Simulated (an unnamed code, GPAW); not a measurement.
# PtSe2 sheet: optical absorption

Wanted: the polarisability per area and the absorbance of a PtSe2 sheet. The cell is first relaxed with the unnamed code.

Method: DFT, RPBE, plane-wave PAW (GPAW data sets), scalar-relativistic, RPA, optical limit, in GPAW 26.7.0.

## Step 1: Set-up

The cell holds 3 atoms: 1 Pt and 2 Se. Cell: a = 3.724 Å, b = 3.724 Å, c = 28.862 Å, α = 90.0°, β = 90.0°, γ = 120.0°. It derives from PtSe2. One layer cut from layered PtSe2. Vacuum lies along c. The height across the vacuum is the one that the program set for its solve, not the one typed.

## Step 2: Relaxation

The structure was built or cut out here, so it is relaxed before any spectrum is computed.

This step: DFT, RPBE, plane-wave PAW, default files, scalar-relativistic, relaxation (unnamed code).

File input.yaml:

```yaml
crystal:
  lattice:
    - [3.7239999979, 0.0, 0.0]
    - [-1.8619999989, 3.2250786018, 0.0]
    - [0.0, 0.0, 18.531]
  atoms:
    - { symbol: Pt, position: [0.3333333333, 0.6666666667, 0.5] }
    - { symbol: Se, position: [0.0, 0.0, 0.56829097] }
    - { symbol: Se, position: [0.6666666667, 0.3333333333, 0.43170903] }
  periodic: [true, true, false]
kpoints:
  mp_grid: { grid: [7, 7, 1] }
scf:
  occupations: { method: fermi_dirac, width: 0.05 }
hamiltonian:
  xc: rpbe
output:
  forces: true
  stress: true
relax:
  f_tol: 0.02
  max_steps: 50
  cell: {}
```

Started as:

```console
$ dft run input.yaml --threads 1 --pin off --max-ram 4096MiB --backend cpu --events-out ev --progress --plain --runs-dir out
```

Numbers of over 12 decimals in the logs are rounded to 6 here.

What it wrote:

```text
Warning: crystal.periodic: the lattice vector that does not repeat stood 0.000° off the slab's normal, 18.531 Å along it as the deck builds it. The run solves the slab on a vector along the normal, 28.862 Å long, with every atom where it was (on the deck's vector they left 16.00 Å outside them, and the widest stretch free of ions among them is 1.27 Å). A fractional position that the run reports is one of the run's ce [...]
crystal.periodic: the lattice vector that does not repeat stood 0.000° off the slab's normal, 18.531 Å along it as the deck builds it. The run solves the slab on a vector along the normal, 28.862 Å long, with every atom where it was (on the deck's vector they left 16.00 Å outside them, and the widest stretch free of ions among them is 1.27 Å). A fractional position that the run reports is one of the run's cell, which [...]
Engine: dft, x86_64-unknown-linux-gnu
Pseudopotentials: kind: paw
Pseudopotential: Pt, paw, valence charge 18, recommended cutoff 420 eV (normal), Pt.paw
Pseudopotential: Se, paw, valence charge 16, recommended cutoff 420 eV (normal), Se.paw
Functional definition: RPBE
  parameter kappa = 0.804
  parameter beta = 0.066725
  exchange = rpbe_x(kappa = kappa, mu = beta*pi^2/3)
  correlation = pbe_c(beta = beta)
Crystal: 3 atoms, lattice volume = 346.638 Å³
Basis set: ecut = 420 eV, 6817 PW (Γ), exchange–correlation on 50×50×400 points (8 copies of the dense FFT grid, shifted against one another)
Bands: 30, of which v1, the nominal top of the filled ones, is band 25 counted from 1 (24 counted from 0)
Symmetry: 12 space group operations
Space group: P-3m1 (ITA 164), of the structure as read, at distance tolerance 7.0e-5 Å
k-points: 8 of 49
Non-local potential: Pt, projectors of the file, l = 0: 3, l = 1: 2, l = 2: 2, l = 3: 1
Non-local potential: Se, projectors of the file, l = 0: 2, l = 1: 2, l = 2: 3, l = 3: 1
PAW form: soft (Blöchl's): semilocal exchange-correlation on the pseudo side does not see the compensation charge
PAW frozen core: Pt, regenerated for the run's functional, and the local potential with it (the file was generated under x = pbe(κ = 0.804, μ = 0.219515), c = pbe(β = 0.066725))
PAW frozen core: Se, regenerated for the run's functional, and the local potential with it (the file was generated under x = pbe(κ = 0.804, μ = 0.219515), c = pbe(β = 0.066725))
PAW one-centre angular grid: Pt, 590 points (default); XC on 64 Gauss nodes
PAW one-centre angular grid: Se, 590 points (default); XC on 64 Gauss nodes
Initial density: superposition of atomic densities (neutral atoms: chi_scale 0, normalization atom), corrected by the library's trained network
Initial wavefunctions: pseudopotential atomic-orbital guess
Functional: x = rpbe, c = pbe(β = 0.066725)
SCF iter   1: F=—  HF=-23488.230420 eV  |F-HF|=—  |Δ(HF+E_count)|=         —  Δρ=1.40e-3  dr2=4.69e-3  ethr=1.77e-3  ⟨swp⟩=12.1  Hψ=1459  notcnv=0
preconditioner: auto → Resta (q_TF=auto, 1.976 Å⁻¹)  ε∞=2.0  [insulator: Δε(μ)=1.578 eV  Ē_g=9.519 eV  σ=0.050 eV  W_gap=1.00  n_scr=36 (ndim 8)  ℏωp=9.4 eV  f_vac=0.788  D(μ)=0.00/eV (n_scr^D=0)  ε∞_Penn≈2.0  vacuum switching on, ρ_ref=6.6e-3 e/Å³]
SCF iter   2: F=—  HF=-23488.222586 eV  |F-HF|=—  |Δ(HF+E_count)|=   7.83e-3  Δρ=7.27e-4  dr2=1.87e-3  ethr=9.38e-6  ⟨swp⟩=3.9  Hψ=716  notcnv=0  defer=2
SCF iter   3: F=—  HF=-23488.222748 eV  |F-HF|=—  |Δ(HF+E_count)|=   1.62e-4  Δρ=5.33e-4  dr2=1.36e-3  ethr=3.73e-6  ⟨swp⟩=3.0  Hψ=415  notcnv=0  defer=2
SCF iter   4: F=—  HF=-23488.222664 eV  |F-HF|=—  |Δ(HF+E_count)|=   8.40e-5  Δρ=8.92e-5  dr2=2.15e-5  ethr=2.73e-6  ⟨swp⟩=2.8  Hψ=352  notcnv=0  defer=2
SCF iter   5: F=—  HF=-23488.222635 eV  |F-HF|=—  |Δ(HF+E_count)|=   2.85e-5  Δρ=2.59e-5  dr2=1.90e-6  ethr=4.29e-8  ⟨swp⟩=3.1  Hψ=527  notcnv=0  defer=2
SCF iter   6: F=—  HF=-23488.222638 eV  |F-HF|=—  |Δ(HF+E_count)|=   2.46e-6  Δρ=6.10e-6  dr2=4.16e-7  ethr=3.81e-9  ⟨swp⟩=3.6  Hψ=494  notcnv=0  defer=2
SCF iter   7: F=-23488.222638 eV  HF=-23488.222638 eV  |F-HF|=6.75e-8  |Δ(HF+E_count)|=   1.06e-7  Δρ=2.66e-6  dr2=2.75e-8  ethr=2.00e-10  ⟨swp⟩=7.8  Hψ=1051  notcnv=0
SCF 1 converged in 7 iterations: F = -23488.222638 eV  dr2 = 2.75e-8
  greatest PAW one-centre occupation: 1.000 electrons in one spin orbital (limit 2), on the Pt atom at site 0 (counted from 0), in its partial waves of l = 0
relax step   1: F+E_penalty+E_count = -23488.22263804 eV  Δ(F+E_penalty+E_count) = +0.000e0 eV  max|allowed force component| = 8.694e-1 eV/Å  Δτ_max = 0.0000 Å  P = +3.791 N/m  Ω = 346.638 Å³  fix = [c, alpha, beta]  reactions: c +0.000 N/m  (7 SCF iters, dr2 threshold 1.00e-7 eV, accepted)
Crystal: 3 atoms, lattice volume = 352.763 Å³
Basis set: ecut = 420 eV, 6937 PW (Γ), exchange–correlation on 50×50×400 points (8 copies of the dense FFT grid, shifted against one another)
Initial density: handed on by an earlier stage of this run
Initial wavefunctions: those handed on with the density
iter 1 solved again at ethr=6.17e-5 eV; its pass at ethr=3.10e-3 eV (dr2=3.09e-2 eV) is discarded
SCF iter   1: F=—  HF=-23488.257619 eV  |F-HF|=—  |Δ(HF+E_count)|=         —  Δρ=3.50e-3  dr2=3.33e-2  ethr=6.17e-5  ⟨swp⟩=2.1  Hψ=1518  notcnv=0
preconditioner: auto → Resta (q_TF=auto, 1.970 Å⁻¹)  ε∞=2.1  [insulator: Δε(μ)=1.386 eV  Ē_g=9.008 eV  σ=0.050 eV  W_gap=1.00  n_scr=36 (ndim 8)  ℏωp=9.3 eV  f_vac=0.779  D(μ)=0.00/eV (n_scr^D=0)  ε∞_Penn≈2.1  vacuum switching on, ρ_ref=5.9e-3 e/Å³]
SCF iter   2: F=—  HF=-23488.255887 eV  |F-HF|=—  |Δ(HF+E_count)|=   1.73e-3  Δρ=2.19e-3  dr2=1.83e-2  ethr=6.17e-5  ⟨swp⟩=3.5  Hψ=504  notcnv=0
SCF iter   3: F=—  HF=-23488.254553 eV  |F-HF|=—  |Δ(HF+E_count)|=   1.33e-3  Δρ=1.24e-3  dr2=5.03e-3  ethr=3.66e-5  ⟨swp⟩=2.9  Hψ=370  notcnv=0
SCF iter   4: F=—  HF=-23488.254393 eV  |F-HF|=—  |Δ(HF+E_count)|=   1.60e-4  Δρ=5.22e-4  dr2=7.26e-4  ethr=1.01e-5  ⟨swp⟩=2.4  Hψ=356  notcnv=0
SCF iter   5: F=—  HF=-23488.254452 eV  |F-HF|=—  |Δ(HF+E_count)|=   5.91e-5  Δρ=1.40e-4  dr2=6.45e-5  ethr=1.45e-6  ⟨swp⟩=2.5  Hψ=372  notcnv=0
SCF iter   6: F=—  HF=-23488.254438 eV  |F-HF|=—  |Δ(HF+E_count)|=   1.41e-5  Δρ=2.04e-5  dr2=1.81e-6  ethr=1.29e-7  ⟨swp⟩=2.9  Hψ=414  notcnv=0
SCF iter   7: F=-23488.254439 eV  HF=-23488.254439 eV  |F-HF|=6.73e-8  |Δ(HF+E_count)|=   1.01e-6  Δρ=2.89e-6  dr2=2.92e-8  ethr=6.00e-10  ⟨swp⟩=7.0  Hψ=1104  notcnv=0
SCF 2 converged in 7 iterations: F = -23488.254439 eV  dr2 = 2.92e-8
relax step   2: F+E_penalty+E_count = -23488.25443869 eV  Δ(F+E_penalty+E_count) = -3.180e-2 eV  max|allowed force component| = 6.538e-1 eV/Å  Δτ_max = 0.1190 Å  P = -1.179 N/m  Ω = 352.763 Å³  energy of the carried Pulay correction = -2.224e-4 eV  fix = [c, alpha, beta]  reactions: c -0.000 N/m  (7 SCF iters, dr2 threshold 3.00e-7 eV, accepted)
Crystal: 3 atoms, lattice volume = 355.969 Å³
Basis set: ecut = 420 eV, 6997 PW (Γ), exchange–correlation on 50×50×400 points (8 copies of the dense FFT grid, shifted against one another)
iter 1 solved again at ethr=1.45e-5 eV; its pass at ethr=3.10e-3 eV (dr2=7.23e-3 eV) is discarded
SCF iter   1: F=—  HF=-23488.299206 eV  |F-HF|=—  |Δ(HF+E_count)|=         —  Δρ=1.93e-3  dr2=6.37e-3  ethr=1.45e-5  ⟨swp⟩=2.9  Hψ=1507  notcnv=0
preconditioner: auto → Resta (q_TF=auto, 1.967 Å⁻¹)  ε∞=2.0  [insulator: Δε(μ)=1.533 eV  Ē_g=9.142 eV  σ=0.050 eV  W_gap=1.00  n_scr=36 (ndim 8)  ℏωp=9.2 eV  f_vac=0.785  D(μ)=0.00/eV (n_scr^D=0)  ε∞_Penn≈2.0  vacuum switching on, ρ_ref=6.1e-3 e/Å³]
SCF iter   2: F=—  HF=-23488.298428 eV  |F-HF|=—  |Δ(HF+E_count)|=   7.78e-4  Δρ=9.65e-4  dr2=1.43e-3  ethr=1.27e-5  ⟨swp⟩=2.2  Hψ=331  notcnv=0
SCF iter   3: F=—  HF=-23488.298696 eV  |F-HF|=—  |Δ(HF+E_count)|=   2.68e-4  Δρ=4.29e-4  dr2=1.21e-3  ethr=2.85e-6  ⟨swp⟩=3.1  Hψ=420  notcnv=0
SCF iter   4: F=—  HF=-23488.298522 eV  |F-HF|=—  |Δ(HF+E_count)|=   1.74e-4  Δρ=1.40e-4  dr2=9.23e-5  ethr=2.42e-6  ⟨swp⟩=2.4  Hψ=338  notcnv=0
SCF iter   5: F=—  HF=-23488.298476 eV  |F-HF|=—  |Δ(HF+E_count)|=   4.56e-5  Δρ=3.30e-5  dr2=2.56e-6  ethr=1.85e-7  ⟨swp⟩=3.1  Hψ=385  notcnv=0
SCF iter   6: F=—  HF=-23488.298478 eV  |F-HF|=—  |Δ(HF+E_count)|=   1.75e-6  Δρ=7.24e-6  dr2=3.41e-7  ethr=5.13e-9  ⟨swp⟩=3.8  Hψ=500  notcnv=0
SCF iter   7: F=-23488.298478 eV  HF=-23488.298478 eV  |F-HF|=1.31e-8  |Δ(HF+E_count)|=   4.19e-8  Δρ=2.25e-6  dr2=2.14e-8  ethr=6.00e-10  ⟨swp⟩=6.0  Hψ=916  notcnv=0
SCF 3 converged in 7 iterations: F = -23488.298478 eV  dr2 = 2.14e-8
relax step   3: F+E_penalty+E_count = -23488.29847797 eV  Δ(F+E_penalty+E_count) = -4.404e-2 eV  max|allowed force component| = 5.653e-2 eV/Å  Δτ_max = 0.0674 Å  P = -0.057 N/m  Ω = 355.969 Å³  energy of the carried Pulay correction = -3.372e-4 eV  fix = [c, alpha, beta]  reactions: c -0.000 N/m  (7 SCF iters, dr2 threshold 3.00e-7 eV, accepted)
[...]
relax step   4: F+E_penalty+E_count = -23488.29882123 eV  Δ(F+E_penalty+E_count) = -3.433e-4 eV  max|allowed force component| = 3.478e-3 eV/Å  Δτ_max = 0.0072 Å  P = +0.025 N/m  Ω = 356.553 Å³  energy of the carried Pulay correction = -3.580e-4 eV  fix = [c, alpha, beta]  reactions: c +0.000 N/m  (5 SCF iters, dr2 threshold 2.00e-7 eV, accepted)
Basis set: ecut = 420 eV, 7021 PW (Γ), exchange–correlation on 54×54×400 points (8 copies of the dense FFT grid, shifted against one another)
Initial wavefunctions: pseudopotential atomic-orbital guess (no wavefunctions were taken with the density)
iter 1 solved again at ethr=5.53e-7 eV; its pass at ethr=3.10e-3 eV (dr2=2.77e-4 eV) is discarded
SCF iter   1: F=—  HF=-23488.286666 eV  |F-HF|=—  |Δ(HF+E_count)|=         —  Δρ=2.64e-4  dr2=1.42e-5  ethr=5.53e-7  ⟨swp⟩=6.0  Hψ=2289  notcnv=0
preconditioner: auto → Resta (q_TF=auto, 1.967 Å⁻¹)  ε∞=2.0  [insulator: Δε(μ)=1.519 eV  Ē_g=9.136 eV  σ=0.050 eV  W_gap=1.00  n_scr=36 (ndim 8)  ℏωp=9.2 eV  f_vac=0.785  D(μ)=0.00/eV (n_scr^D=0)  ε∞_Penn≈2.0  vacuum switching on, ρ_ref=6.1e-3 e/Å³]
SCF iter   2: F=—  HF=-23488.294748 eV  |F-HF|=—  |Δ(HF+E_count)|=   8.08e-3  Δρ=1.32e-4  dr2=2.99e-6  ethr=2.84e-8  ⟨swp⟩=4.2  Hψ=588  notcnv=0
SCF iter   3: F=—  HF=-23488.297666 eV  |F-HF|=—  |Δ(HF+E_count)|=   2.92e-3  Δρ=6.75e-5  dr2=1.53e-6  ethr=5.99e-9  ⟨swp⟩=3.8  Hψ=504  notcnv=0
SCF iter   4: F=—  HF=-23488.298969 eV  |F-HF|=—  |Δ(HF+E_count)|=   1.30e-3  Δρ=2.57e-5  dr2=2.44e-6  ethr=3.07e-9  ⟨swp⟩=4.0  Hψ=555  notcnv=0
SCF iter   5: F=—  HF=-23488.299115 eV  |F-HF|=—  |Δ(HF+E_count)|=   1.46e-4  Δρ=6.66e-6  dr2=6.28e-8  ethr=3.07e-9  ⟨swp⟩=3.0  Hψ=399  notcnv=0
SCF iter   6: F=—  HF=-23488.299151 eV  |F-HF|=—  |Δ(HF+E_count)|=   3.60e-5  Δρ=1.42e-6  dr2=5.24e-9  ethr=1.26e-10  ⟨swp⟩=4.0  Hψ=436  notcnv=0
SCF iter   7: F=—  HF=-23488.299154 eV  |F-HF|=—  |Δ(HF+E_count)|=   3.30e-6  Δρ=2.10e-7  dr2=6.85e-10  ethr=1.05e-11  ⟨swp⟩=3.4  Hψ=408  notcnv=0
SCF iter   8: F=—  HF=-23488.299154 eV  |F-HF|=—  |Δ(HF+E_count)|=   5.73e-8  Δρ=6.15e-8  dr2=4.15e-11  ethr=1.37e-12  ⟨swp⟩=3.2  Hψ=437  notcnv=0  defer=1
SCF iter   9: F=-23488.299154 eV  HF=-23488.299154 eV  |F-HF|=1.02e-10  |Δ(HF+E_count)|=   1.80e-9  Δρ=2.84e-8  dr2=4.72e-12  ethr=1.00e-12  ⟨swp⟩=9.6  Hψ=1386  notcnv=0
SCF 5 converged in 9 iterations: F = -23488.299154 eV  dr2 = 4.72e-12
relax step   5: F+E_penalty+E_count = -23488.29915434 eV  Δ(F+E_penalty+E_count) = -3.331e-4 eV  max|allowed force component| = 3.307e-3 eV/Å  Δτ_max = 0.0000 Å  P = +0.023 N/m  Ω = 356.553 Å³  fix = [c, alpha, beta]  reactions: c +0.000 N/m  stress off target by 2.30e-2 N/m on what of the cell is left free  SCF on the basis re-selected at this cell (its energy is not comparable with the rows above)  (9 SCF iters)
basis re-selected at this cell: Δ(F+E_penalty+E_count) = -3.331e-4 eV, ΔP = -0.002 N/m vs the last step (what re-selecting the basis moved, of the pressure what is left beyond the Pulay correction that the steps carried, after the strain that the cell walked since its last selection, with what the two solves' SCF thresholds leave and, on support functions, any second-order correction that the steps lacked; it is no measure of the basis error at this ecutwfc). The dense FFT grid was sized anew with the basis: this SCF ran on 27×27×200 points, the steps before it on 25×25×200, so part of this shift can come from that change (see relax.cell in the input reference). [rest of the remark cut]
SCF converged after 9 iterations
Free energy (F): -23488.299154 eV
Harris-Foulkes:  -23488.299154 eV  (|F-HF|=1.02e-10)
Internal energy: -23488.299154 eV  (E = F + TS)
E sigma→0 (E₀):  -23488.299154 eV
Entropy (-TS):   -0.000000 eV (-0.000 meV/atom)
Fermi energy:    -4.884750 eV
--- Per-component energies (eV) ---
  E_band       = -1840.329785
  E_kinetic    = 870.950928
  E_local      = -114662.851865  (includes V_loc(G=0)·N_el)
  E_nonlocal   = -994.884797
  E_hartree    = 56645.902879
  E_xc         = -469.580983
  E_vxc        = -497.231135  (∫ρ·V_xc dr)
  E_paw        = -13302.185379  (= ΣΔE_a)
  E_vpaw       = 151.882490  (= ΣTr[D̂ρ^β])
  E_aug_tail   = -0.000989  (compensation charges beyond the density's cutoff)
  E_ewald      = 48424.937573
  E_core_change = -0.586519  (= ΣΔE_core)
  E_smearing   = -0.000000  (= −TS)
  E_closure    = -0.000000  (closes the sum)
  Σ components = -23488.299154   (vs F -23488.299154, Δ=0.00e0)
--- Forces (eV/Å), atoms counted from 1 ---
  atom   1  Pt     0.00000000     0.00000000     0.00000000
  atom   2  Se     0.00000000     0.00000000     0.00330715
  atom   3  Se    -0.00000000     0.00000000    -0.00330715
  max |Σ_I F_I| component: 2.31e-18 eV/Å
--- 2D stress c σ (N/m, compression-positive) ---
        0.023022       0.000000       0.000000
        0.000000       0.023022      -0.000000
        0.000000      -0.000000       0.000000
  P = ½ c Tr σ = 0.0230 N/m
--- Relaxed structure (4 steps of the walk, 4 accepted, 1 SCFs on fresh bases) ---
  F+E_penalty+E_count = -23488.29915434 eV   max|allowed force component| = 3.307e-3 eV/Å   (the final SCF, on the basis selected at the relaxed cell)
  cell:  # Å, volume = 356.5535 Å³
    - [3.776886, -2.9277390215618876e-11, 0]
    - [-1.888443, 3.270879, 0]
    - [0, 0, 28.86199986028]
  atoms:
    - { symbol: Pt, position: [0.333333, 0.666667, 0.321028] }
    - { symbol: Se, position: [4.406932124967122e-19, 0, 0.366411] }
    - { symbol: Se, position: [0.666667, 0.333333, 0.275645] }
```

It took 22 s on 1 thread of Intel Xeon Platinum 8488C (Sapphire Rapids), shared host; peak memory 0.6 GiB.

With the open boundary the program solves in a cell lengthened to 28.9 Å along the normal; volumes below are of that cell.

The steps of the relaxation:

| step | energy less that of the first step (eV) | largest force component (eV/Å) | volume (Å³) |
| --- | --- | --- | --- |
| 1 | 0.0000 | 0.8694 | 346.64 |
| 2 | -0.0318 | 0.6538 | 352.76 |
| 3 | -0.0758 | 0.0565 | 355.97 |
| 4 | -0.0762 | 0.0035 | 356.55 |
| 5* | -0.0765 | 0.0033 | 356.55 |

Relaxation steps marked * repeat the geometry before them on a plane-wave basis chosen anew for their cell, so energy and pressure can jump there.

Forces are held to the 12 operations that the run works with; a distortion that breaks them can't arise in this run.

| cell as run | before | after | change |
| --- | --- | --- | --- |
| a (Å) | 3.724 | 3.777 | +1.4 % |
| b (Å) | 3.724 | 3.777 | +1.4 % |

The atoms that moved most (Å, along periodic axes as changes of fractional coordinates times the final cell, across vacuum about the mean position):

| atom | dx | dy | dz | length |
| --- | --- | --- | --- | --- |
| Se2 | 0.000 | 0.000 | 0.044 | 0.044 |
| Se3 | 0.000 | 0.000 | -0.044 | 0.044 |

Final coordinates:

```xyz
3
Lattice="3.7769 0.0000 0.0000 -1.8884 3.2709 0.0000 0.0000 0.0000 28.8620" Properties=species:S:1:pos:R:3
Pt    0.0000    2.1806    9.2655
Se    0.0000    0.0000   10.5753
Se    1.8884    1.0903    7.9557
```

The relaxation ends with a largest force component of 0.0033 eV/Å.

(Continued in part 2 of 2.)

[Machine, clock and banner lines and Python warnings are left out of the logs.]

[Logs are printed without paths, hosts, clocks, repeated set-up lines and the standing remarks that a program may print on its own settings, such as how far it seeks lower states.]

[Hosts, paths, dates, database ids (printed as entryN), source tags and the programs' standing remarks are cut or masked in the printed files.]
